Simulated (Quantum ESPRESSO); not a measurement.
## ZrO2 (Cubic zirconia): from Born charge to LO-TO splitting

Aim: work out the LO frequency and the static dielectric constant of ZrO2 (Cubic zirconia) from one linear-response run, then check them.

Program: Quantum ESPRESSO 7.5. Level of theory: DFT PBE, scalar-relativistic, plane waves, GBRV ultrasoft pseudopotentials. Results are calculated unless marked as measured.

The database entry behind the starting cell differs from later determinations by our own check (about 0.5 % short), so it need not match the best structure at ambient conditions.

### Step 1. The relaxed structure

Symmetry: Fm-3m, No. 225, cubic system. Conventional cell: a = 5.117 Å, b = 5.117 Å, c = 5.117 Å, α = 90.00°, β = 90.00°, γ = 90.00°. Nearest to Zr lie 8 O at 2.22 Å. Nearest to O lie 4 Zr at 2.22 Å. Farther neighbours and most contacts between anions are not listed.

Coordinates:

```cif
data_structure
_symmetry_space_group_name_H-M 'Fm-3m'
_symmetry_Int_Tables_number 225
_cell_length_a 5.1168
_cell_length_b 5.1168
_cell_length_c 5.1168
_cell_angle_alpha 90.000
_cell_angle_beta 90.000
_cell_angle_gamma 90.000
_cell_volume 133.96
loop_
_atom_site_label
_atom_site_type_symbol
_atom_site_symmetry_multiplicity
_atom_site_Wyckoff_symbol
_atom_site_fract_x
_atom_site_fract_y
_atom_site_fract_z
_atom_site_occupancy
Zr1 Zr 4 a 0.00000 0.00000 0.00000 1
O1 O 8 c 0.75000 0.25000 0.75000 1
```

This is the cell after its relaxation at this level of theory, not the database cell from which that began.

### Step 2. What the response run gave

A linear-response run on the relaxed cell, with the response to an electric field; only its zone-centre results are used. Cutoff 55 Ry, k mesh 8×8×8.

The program printed:

```text
[banners, grids, parts of the stress and lines that vanish by symmetry left out]
Program PHONON v.7.5
     Reading xml data from directory:

[...]
Exchange-correlation= PBE
                           (   1   4   3   4   0   0   0)
[...]
kinetic-energy cut-off    =      55.0000  Ry
     charge density cut-off    =     440.0000  Ry
     convergence threshold     =      1.0E-18
[...]
Exchange-correlation= PBE
                           (   1   4   3   4   0   0   0)
[...]
q = (   0.0000000   0.0000000   0.0000000 )
     49 Sym.Ops. (with q -> -q+G )
     G cutoff =  521.0167  (  35149 G-vectors)     FFT grid: ( 45, 45, 45)
     G cutoff =  260.5083  (  12387 G-vectors)  smooth grid: ( 36, 36, 36)
     number of k points=    29
[...]
Mode symmetry, O_h (m-3m)  point group:
[...]
Dielectric constant
[...]
End of electric fields calculation
          Dielectric constant in cartesian axis
          (       5.805539094      -0.000000000       0.000000000 )
          (      -0.000000000       5.805539094       0.000000000 )
          (       0.000000000       0.000000000       5.805539094 )
          Effective charges (d Force / dE) in cartesian axis without acoustic sum rule applied (asr)
           atom    1  Zr    Mean Z*:        5.75240
      Ex  (        5.75240       -0.00000        0.00000 )
      Ey  (       -0.00000        5.75240        0.00000 )
      Ez  (       -0.00000        0.00000        5.75240 )
           atom    2  O     Mean Z*:       -2.87553
      Ex  (       -2.87553       -0.00000        0.00000 )
      Ey  (       -0.00000       -2.87553        0.00000 )
      Ez  (        0.00000        0.00000       -2.87553 )
           atom    3  O     Mean Z*:       -2.87553
      Ex  (       -2.87553       -0.00000       -0.00000 )
      Ey  (       -0.00000       -2.87553        0.00000 )
      Ez  (       -0.00000        0.00000       -2.87553 )
          Effective charges Sum: Mean:        0.00135
[...]
Effective charges (d Force / dE) in cartesian axis with asr applied:
           atom    1  Zr    Mean Z*:        5.75195
[...]
atom    2  O     Mean Z*:       -2.87597
[...]
atom    3  O     Mean Z*:       -2.87597
[...]
Representation #   1 modes #   1   2   3
[...]
End of self-consistent calculation
     Convergence has been achieved
     Representation #   2 modes #   4   5   6
[...]
End of self-consistent calculation
     Convergence has been achieved
     Representation #   3 modes #   7   8   9
[...]
End of self-consistent calculation
     Convergence has been achieved
[...]
Dielectric constant in cartesian axis
          (       5.805539094      -0.000000000       0.000000000 )
          (      -0.000000000       5.805539094       0.000000000 )
          (       0.000000000       0.000000000       5.805539094 )
          Effective charges (d Force / dE) in cartesian axis without acoustic sum rule applied (asr)
           atom    1  Zr    Mean Z*:        5.75240
      Ex  (        5.75240       -0.00000        0.00000 )
      Ey  (       -0.00000        5.75240        0.00000 )
      Ez  (       -0.00000        0.00000        5.75240 )
           atom    2  O     Mean Z*:       -2.87553
      Ex  (       -2.87553       -0.00000        0.00000 )
      Ey  (       -0.00000       -2.87553        0.00000 )
      Ez  (        0.00000        0.00000       -2.87553 )
           atom    3  O     Mean Z*:       -2.87553
      Ex  (       -2.87553       -0.00000       -0.00000 )
      Ey  (       -0.00000       -2.87553        0.00000 )
      Ez  (       -0.00000        0.00000       -2.87553 )
          Effective charges Sum: Mean:        0.00135
[...]
Effective charges (d Force / dE) in cartesian axis with asr applied:
           atom    1  Zr    Mean Z*:        5.75195
[...]
atom    2  O     Mean Z*:       -2.87597
[...]
atom    3  O     Mean Z*:       -2.87597
[...]
q = (    0.000000000   0.000000000   0.000000000 )
[...]
freq (    1) =       0.029861 [THz] =       0.996047 [cm-1]
     freq (    2) =       0.029861 [THz] =       0.996047 [cm-1]
     freq (    3) =       0.029861 [THz] =       0.996047 [cm-1]
     freq (    4) =       6.542713 [THz] =     218.241406 [cm-1]
     freq (    5) =       6.542713 [THz] =     218.241406 [cm-1]
     freq (    6) =       6.542713 [THz] =     218.241406 [cm-1]
     freq (    7) =      16.490152 [THz] =     550.052262 [cm-1]
     freq (    8) =      16.490152 [THz] =     550.052262 [cm-1]
     freq (    9) =      16.490152 [THz] =     550.052262 [cm-1]
[...]
Mode symmetry, O_h (m-3m)  point group:
     freq (   1-   3) =          1.0  [cm-1]   --> T_1u G_15  G_4- I
     freq (   4-   6) =        218.2  [cm-1]   --> T_1u G_15  G_4- I
     freq (   7-   9) =        550.1  [cm-1]   --> T_2g G_25' G_5+ R

   JOB DONE.
```

| quantity | value |
| --- | --- |
| cell volume Ω (Å³) | 33.491 |
| mass of Zr (u) | 91.224 |
| mass of O (u) | 15.999 |
| Born charge of Zr, raw (e) | 5.752 |
| Born charge of O, raw (e) | -2.876 |
| ε∞ | 5.806 |
| ω(TO) after the sum rule (cm⁻¹) | 218.2 |

### Step 3. The calculation

The charges must sum to zero over the cell; taking off their mean, 0.000 e, leaves Z* = 5.752 e on Zr. In the polar mode Zr moves against the two O, so the reduced mass is μ = 91.22 × 32.00 / 123.22 = 23.689 u.

A longitudinal wave builds up a field that adds to the restoring force: ω(LO)² = ω(TO)² + 4π Z*² / (μ Ω ε∞), in Hartree atomic units. With μ = 43182 electron masses and Ω = 226.01 bohr³ the second term is 7.3379e-06 Ha², or 353460 cm⁻² (1 Ha = 219474.6 cm⁻¹).

So ω(LO) = √(47629 + 353460) = 633.3 cm⁻¹, and by the Lyddane-Sachs-Teller relation ε₀ = ε∞ (ω(LO)/ω(TO))² = 48.89.

### Step 4. Check against the program

The analysis program adds the same non-analytic term to the full matrix, here for q along (1 0 0).

The program printed:

```text
[banners, grids, parts of the stress and lines that vanish by symmetry left out]
[banner, memory and clock lines left out]
Program DYNMAT v.7.5

     Reading Dynamical Matrix from file g.dyn
     ...Force constants read
     ...epsilon and Z* read

     Polarizability (A^3 units)
     multiply by 0.384342 for Clausius-Mossotti correction
        12.807332   -0.000000    0.000000
        -0.000000   12.807332    0.000000
         0.000000    0.000000   12.807332

     IR activities are in (D/A)^2/amu units

# mode   [cm-1]    [THz]      IR
    1      0.00    0.0000    0.0000
    2      0.00    0.0000    0.0000
[...]
8    550.05   16.4902    0.0000
    9    633.32   18.9863   32.2222

[end of the log left out, with the tail of the file of modes that dynmat.x writes under the same name]
```

ε₀ comes from the program's run without a direction of q.

| quantity | by hand | program |
| --- | --- | --- |
| ω(LO) (cm⁻¹) | 633.3 | 633.3 |
| ε₀ | 48.89 | 48.89 |

### Step 5. Summary of results

```json
{"TO mode": "218.2 cm⁻¹", "LO mode": "633.3 cm⁻¹", "static dielectric constant": "48.89"}
```

The LO mode of ZrO2 (Cubic zirconia) lies at 633 cm⁻¹, 415 cm⁻¹ above the TO mode; the formula meets the program within 0.1 cm⁻¹, as it must for a cubic crystal with one polar mode. ω(LO)² − ω(TO)² goes with Z*²/ε∞: an error of 5 % in ε∞ would move the LO mode by 13.4 cm⁻¹, and semilocal functionals tend to overestimate ε∞. These are harmonic values at zero temperature, at the volume of this functional, for the structure held cubic; stability elsewhere in the zone is no part of this calculation.

Wall times in the study that this comes from, which may hold more runs than are used here (PBE, ZrO2, 3 atoms, k-mesh 8×8×8, cutoff 55 Ry), on shared hosts:

| program | run | hardware | runs | wall time |
| --- | --- | --- | --- | --- |
| Quantum ESPRESSO's pw.x | SCF | 4 MPI ranks of Arm Neoverse V2 | 1 | 6.6 s |
| Quantum ESPRESSO's ph.x | phonons by linear response | 4 MPI ranks of Arm Neoverse V2 | 1 | 2.1 min |
| Quantum ESPRESSO's dynmat.x | zone-centre modes, IR and Raman | 1 thread of Arm Neoverse V2 | 2 | 0.47 s each |

Each time is that of one step. Some steps read the files of earlier runs, which need not all be listed here.

[Host names and launcher messages were left out of these logs when they were recorded.]

[Logs are printed without paths, hosts, clocks, repeated set-up lines and the standing remarks that a program may print on its own settings, such as how far it seeks lower states.]

[Hosts, paths, dates, database ids (printed as entryN), source tags and the programs' standing remarks are cut or masked in the printed files.]
